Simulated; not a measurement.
# The hydrogen interstitial H_i (antibonding, by C) in SiC (F-43m) at charge −1, part 2 of 2

Wanted: the geometry of H_i (antibonding, by C) at charge −1 in SiC (F-43m), and the states that it brings. We take a cell of 54 host atoms with 1 H put in.

Plane-wave PAW DFT, r2SCAN; relaxation and single points of a defect supercell at fixed charge in a uniform background.

So far: The starting structure; Geometry, r2SCAN.

### Step 3. Levels and charges at this geometry

Level of this step: plane-wave PAW DFT, r2SCAN; single point of a charged defect supercell on the structure relaxed with r2SCAN.

This run also reports how far each state near the gap is spread.

Contents of qm1.point/input.yaml:

```yaml
crystal:
  checkpoint: "../qm1.relax.run"
  host: checkpoint
total_charge: -1
basis:
  ecutwfc: 500
  xc_grid: 2
hamiltonian:
  xc: r2scan
kpoints:
  mp_grid: { grid: [2, 2, 2], shift: [0.5, 0.5, 0.5] }
scf:
  occupations: { method: fixed }
  max_iter: 100
output:
  forces: true
  eigenvalues: true
  charged_corrections:
    epsilon: 7.01
    static_epsilon: 10.34
    defect_position: [0.465256, 0.465256, 0.2709]
  eigenstates: { localisation: true }
  populations: true
  band_densities: [{ bands: [v1, v1] }, { bands: [c1, c1] }]
  write_density: true
  write_potential: true
  volumetric_format: npy
checkpoint:
  read: "../qm1.relax.run"
  write: "../qm1.point.run"
  compress: false
  write_wavefunctions: false
  write_every: 100000
```

The run is started by

```sh
$ dft run input.yaml --threads 4 --pin off --max-ram 7536MiB --backend cpu --events-out ev --progress --plain --runs-dir out
```

Numbers of over 12 decimals in the logs are rounded to 6 here.

The program printed:

```text
[...]
crystal.checkpoint: the structure is that of <dir>, a `relax` run, at its step 19: its result, under r2scan at a charge of -1 e; 55 atoms read, 0 with a starting moment; crystal.structure_sha256 for this input is
[...]
Crystal: 55 atoms, lattice volume = 558.130 Å³
Basis set: ecut = 500 eV, 14163 PW (Γ), exchange–correlation on 144×144×144 points (8 copies of the dense FFT grid, shifted against one another)
Bands: 164, of which v1, the nominal top of the filled ones, is band 109 counted from 1 (108 counted from 0)
Symmetry: 1 space group operations
[...]
k-points: 4 of 8 (time reversal used)
[...]
SCF iter   1: F=—  HF=-24069.075507 eV  |F-HF|=—  |Δ(HF+E_count)|=         —  Δρ=1.81e-6  dr2=1.20e-8  dr2_τ=2.98e-10  ethr=1.75e-11  ⟨swp⟩=3.0  Hψ=1535  notcnv=0
[...]
SCF iter   2: F=-24069.075507 eV  HF=-24069.075507 eV  |F-HF|=5.61e-9  |Δ(HF+E_count)|=   9.28e-9  Δρ=1.16e-6  dr2=5.06e-9  dr2_τ=1.19e-10  ethr=5.52e-12  ⟨swp⟩=7.0  Hψ=2931  notcnv=0
SCF 1 converged in 2 iterations: F = -24069.075507 eV  dr2 = 5.06e-9
[...]
SCF converged after 2 iterations
Free energy (F): -24069.075507 eV
[...]
Internal energy: -24069.075507 eV  (E = F + TS)
E sigma→0 (E₀):  -24069.075507 eV
Fermi energy:    9.718207 eV
[...]
--- Forces (eV/Å), atoms counted from 1 ---
  atom   1  Si     0.00005620    -0.00107439    -0.00098270
  atom   2  C     -0.00185119    -0.00175966     0.00307034
  [... 23 atoms left out ...]
  atom  26  C      0.00401253     0.00258443     0.00748222
  atom  27  Si     0.00008812     0.00077331    -0.00881587
  atom  28  C      0.01054326     0.01182813     0.00482811
  [... 2 atoms left out ...]
  atom  31  Si     0.00011845    -0.00472846    -0.00209300
  atom  32  C      0.01039025     0.00337771     0.00990382
  atom  33  Si    -0.00011350     0.00208194     0.00405262
  [... 10 atoms left out ...]
  atom  44  C      0.00117963     0.01016166     0.00980168
  atom  45  Si     0.00518163    -0.00367993     0.00411702
  [... 3 atoms left out ...]
  atom  49  Si     0.00431310     0.00293247     0.00009767
  [... 5 atoms left out ...]
  atom  55  H     -0.00208342    -0.00545457     0.00024991
  max |Σ_I F_I| component: 3.08e-2 eV/Å
--- Charged-cell corrections in eV (Makov–Payne, q = -1.000 e, ε = 7.010 of the electrons, 10.340 with the ions) ---
[...]
E_corr1          = +0.360301  (monopole, q²α_M/2εL)
  F Makov-Payne    = n/a  (the rows are of the electrons' constant alone; dft place-levels tells what screens the charge)
[...]
--- Band table (eV) ---
[...]
[... further k-points left out ...]
--- Löwdin populations: 55 sites ---
  site symbol       q [e]
     0     Si      2.9094
     1      C      5.0315
  [... 23 atoms left out ...]
    25      C      5.0322
    26     Si      2.9024
    27      C      5.0370
  [... 2 atoms left out ...]
    30     Si      2.9025
    31      C      5.0370
    32     Si      2.9135
  [... 10 atoms left out ...]
    43      C      5.0370
    44     Si      2.9135
  [... 3 atoms left out ...]
    48     Si      2.9135
  [... 5 atoms left out ...]
    54      H      1.2349
  spilling = 0.010689 (of n_electrons = 218.000000)
--- Band densities, each state counted as filled ---
  window                                       electrons  max residual (eV)  cut levels
  bands: [v1, v1]                               2.000000             3.5e-9           0
  bands: [c1, c1]                               2.000000             7.7e-5           1
```

Run time: 15 s. Hardware: 4 threads of Intel Xeon Platinum 8375C at 2.90GHz (Ice Lake), shared host; peak memory 2.5 GiB; 56 s of CPU time.

From eigenstates.tsv, first k-point; energies on the run's zero. The participation number counts the atoms that a state is spread over, of 55; bands count from 0.

| spin | band | energy (eV) | occupation | participation | largest share on | share |
| --- | --- | --- | --- | --- | --- | --- |
| both | 103 | 8.649 | 2.00 | 31.4 | C52 | 0.09 |
| both | 104 | 8.769 | 2.00 | 40.3 | C54 | 0.05 |
| both | 105 | 8.770 | 2.00 | 40.3 | C16 | 0.05 |
| both | 106 | 9.306 | 2.00 | 37.8 | C54 | 0.06 |
| both | 107 | 9.307 | 2.00 | 37.8 | C16 | 0.05 |
| both | 108 | 9.340 | 2.00 | 10.1 | H55 | 0.28 |
| both | 109 | 12.248 | 0.00 | 50.5 | Si1 | 0.03 |
| both | 110 | 12.248 | 0.00 | 50.5 | Si11 | 0.03 |
| both | 111 | 12.498 | 0.00 | 45.6 | Si25 | 0.04 |
| both | 112 | 12.998 | 0.00 | 51.6 | Si15 | 0.03 |
| both | 113 | 12.998 | 0.00 | 51.6 | Si31 | 0.03 |

Under r2SCAN at the first k-point of a 2×2×2 shifted mesh, the highest filled state is spread over 10 of 55 atoms, and the lowest empty one, 2.91 eV above it, is spread over 50 of 55 atoms.

Löwdin populations of the atoms near the centre, and their excess over far atoms of the same element, which can also hold differences between inequivalent host sites (the log counts sites from 0):

| atom | distance from the centre (Å) | electrons | excess |
| --- | --- | --- | --- |
| C28 | 1.14 | 5.037 | 0.006 |
| H55 | 1.75 | 1.235 | - |
| Si33 | 1.78 | 2.914 | 0.004 |
| Si45 | 1.80 | 2.914 | 0.004 |
| Si27 | 1.88 | 2.902 | -0.007 |
| C32 | 2.29 | 5.037 | 0.006 |
| C26 | 2.29 | 5.032 | 0.001 |
| C44 | 2.30 | 5.037 | 0.006 |

Smooth density of the highest filled band in the ac plane at fractional y = 0.465, through the centre, with atoms of C within 0.45 Å of it.

Ten steps, logarithmic in the rise over the least value, from '_' (0.000 Å⁻³) to '@' (0.067 Å⁻³), each cell a mean:
```
__________....::....__________....__..::::::........
..________....::::..__________..::....::::--::::::::
::..________..........________..::::::....::::::::::
--::..__________....____________::----::........::::
==--..____________....__________..::====::______..::
----::....______..::--::..____......::==--..______..
....::--::::..__..--====--..__..::------............
....------::::....::====--..__..::--====::..........
......::::::::....__..::::..____..::----::........::
....__....::::....____________..............__......
....____..::::::..::::........::::........______....
......____::::::..--====--::::--==--::::::::______..
....::......::::::==****==::::--++**++----::::....::
--::----::..::::::++%%%%**--..::++%%@@##----::....--
==----==--::......++@@@@##--====--**@@@@**--....::--
----::------::....--##%%##==**%%##==**%%%%++::....::
::::....::::::..__::==**++--**@@@@%%==++**++--....::
......____......__..::----::==%%@@%%**::--==--::__..
______________________..::::..==****++::..::::..____
....____________......__......::::------::::::..__..
----..__________..----::__..::--++##%%##++==::..__::
====--..__________::====::__..--++%%@@@@%%++--..__::
--==--........____..--==--..__..--++##%%##++--..__..
..::::............__..::::..____..::--------::..____
```
Columns run along a (9.2 Å), rows up along c (9.2 Å). Atoms in or near the plane, at fractional coordinates: C at (0.08, 0.08), C at (0.08, 0.42), C at (0.08, 0.75), C at (0.42, 0.08), C at (0.41, 0.42), C at (0.42, 0.75), C at (0.75, 0.08), C at (0.75, 0.42), C at (0.75, 0.75).

Smooth density of the lowest empty band in the ac plane at fractional y = 0.465, through the centre, with atoms of C within 0.45 Å of it.

Ten steps, logarithmic in the rise over the least value, from '_' (0.01 × 1e-2 Å⁻³) to '@' (1.13 × 1e-2 Å⁻³), each cell a mean:
```
%%**====**%%@@@@@@%%**++**##%%@@@@%%##++++**##%%@@@@
%%**==..==**%%@@@@%%**----++##%%@@%%##++--==**##%%@@
##**==....==**%%%%%%**--..--++##%%%%##++--::--++##%%
##**==..__..==**####**==..::--==**##**++--....--++**
####**--______--**##%%**==::::::==######++::....::++
##%%%%**==----==++##%%%%**++==--==##%%%%##++====--==
**%%%%%%**************######********%%%%%%##**##****
##**########%%%%%%##**++####%%%%%%##**########%%%%%%
%%**++++**##%%@@%%##**--==**%%@@@@%%**++==**##%%@@@@
%%##==..--**%%@@@@%%**--..++##%%@@%%##++..--**%%@@@@
%%##==....==**##%%##**--..::++**%%%%##++--::==**##%%
####++::__::==**####++::__..::==++####**--::::==++##
##%%##==::::::==**##**++::......==**##**++--::..--++
##%%%%##========++##%%%%**--..::++%%@@%%##++====--==
##%%%%%%****##****##@@@@%%**====++##@@@@##****##**++
**##########%%%%%%####@@%%**++******%%%%##**##%%%%##
##**++++**##%%@@@@##**********####**++**++++**%%@@@@
%%**--::==**%%@@@@%%**======++**####++--::::++##%%@@
%%##==::::++##%%%%%%**==--======****++::....--++##%%
####++--..::==**####**==----====++****==......--++##
######==::__..==**##**==------==**%%@@##==........==
++##%%##++==--==**##**++==++++==++%%@@@@##==--======
****%%%%##********######**######**##%%%%##**********
##****####%%%%%%%%########%%%%%%%%##******####%%%%%%
```
Columns run along a (9.2 Å), rows up along c (9.2 Å). Atoms in or near the plane, at fractional coordinates: C at (0.08, 0.08), C at (0.08, 0.42), C at (0.08, 0.75), C at (0.42, 0.08), C at (0.41, 0.42), C at (0.42, 0.75), C at (0.75, 0.08), C at (0.75, 0.42), C at (0.75, 0.75).

Electrostatic potential energy in the ac plane at fractional y = 0.465, through the centre, with atoms of C within 0.45 Å of it. With pseudopotentials it is smooth inside the atoms' cores, unlike the true potential.

Values in eV, 13 rows by 16 columns, each cell a mean:
```
  8  10  10   9   4   6  10  10  10   6   5   9  10  11   8   4
  8  11  13  12  10   8  10  13  13  11   8   9  12  13  12   9
 -5   1  12  13  11   1  -4  10  13  12   6  -6   6  12  13  10
 -8 -23   3  10  10   1 -23  -6  10  10   7 -17 -16   8  10   9
  8   5   8   8   5   7   6   6   9   5   6   7   5   9   7   4
  8  11  13  12   8   7  10  13  12   9   7   9  12  13  10   7
  4   8  13  13  11   5   6  12  13  12   8   4  10  13  13  10
-14 -20   6  11  11  -4 -22   1  11  11   6 -19 -12  10  11   9
  6  -6   4   8   6   7  -1   2   8   5   6   4  -2   8   7   6
  7  11  12  10   6   6  10  12  11   6   3   8  11  12   9   5
  8  11  13  13  11   8  10  13  13  12   9   9  12  13  12  10
-12 -10   9  12  11  -3 -16   5  12  12   6 -13  -1  12  12   9
  0 -17   2   9   8   5 -14  -6   9   8   8  -7 -13   7   8   8
```
Columns run along a (9.2 Å; values clipped at the 3rd and 97th percentile), rows up along c (9.2 Å). Atoms in or near the plane, at fractional coordinates: C at (0.08, 0.08), C at (0.08, 0.42), C at (0.08, 0.75), C at (0.42, 0.08), C at (0.41, 0.42), C at (0.42, 0.75), C at (0.75, 0.08), C at (0.75, 0.42), C at (0.75, 0.75).

From the caveats of place-levels on the r2SCAN run of this state at a 2×2×2 shifted mesh, each cut to its opening words:

- charge −1: it parts from the run at its places by a charge that spreads by about 1.6 Å along one vector (1.3 Å or more is wide), by its potential at epsilon 7.01, taken [...]

### Step 4. Summary of results

```
charge                                                                 : −1
total moment                                                           : none, the run has no spin polarisation
energy gained in the first finished relaxation of this state as set up : 4.20 eV, from the start as set up
largest displacement from the places given at the start                : 1.75 Å
neighbours of H55                                                      : Si 1.82, Si 1.82, Si 1.82, Si 1.82, C 2.23, C 2.23, C 2.23, C 2.23, C 2.23, C 2.23 Å
highest filled state at the first k-point                              : spread over 10 of 55 atoms
lowest empty state at the first k-point                                : 2.91 eV above it, spread over 50 of 55 atoms
```

What this shows: At charge −1 the cell relaxes by 4.20 eV from its start (a figure that depends in part on that start) in its first finished relaxation; after the last one (r2SCAN) atoms stand up to 1.75 Å from the places given at the start; at the first k-point the highest filled state is spread over 10 of 55 atoms and the lowest empty one lies 2.91 eV above it. place-levels (r2SCAN) holds charge −1 at 0 μB, and puts (0/−1) at 0.80 eV (with band filling) (no change of the lowest state) above the valence top, with a gap of 1.71 eV. The energy fell by 4.203 eV from the randomly displaced start; against the sites as typed, H55 ends farthest off, by 1.75 Å, once the mean shift is taken out. H55 ends 1.75 Å from where it was put, so the defect's name tells the start alone. Against a neutral run at the same places, place-levels reads the difference in charge as wide (1.63 Å where it is widest against the cell, wide from 1.31 Å); the carrier so read can be that of either run. What this leaves open: r2SCAN makes the gap too small and tends to spread out bound carriers.

[Logs are printed without paths, hosts, clocks, repeated set-up lines and the standing remarks that a program may print on its own settings, such as how far it seeks lower states.]

[Hosts, paths, dates, database ids (printed as entryN), source tags and the programs' standing remarks are cut or masked in the printed files.]

[A defect's name tells the site on which it was built; relaxed atoms can leave that site.]

[For some hosts the program warned that the k-mesh of the response run may be too coarse for force constants and the static dielectric constant; such warnings are not shown here.]
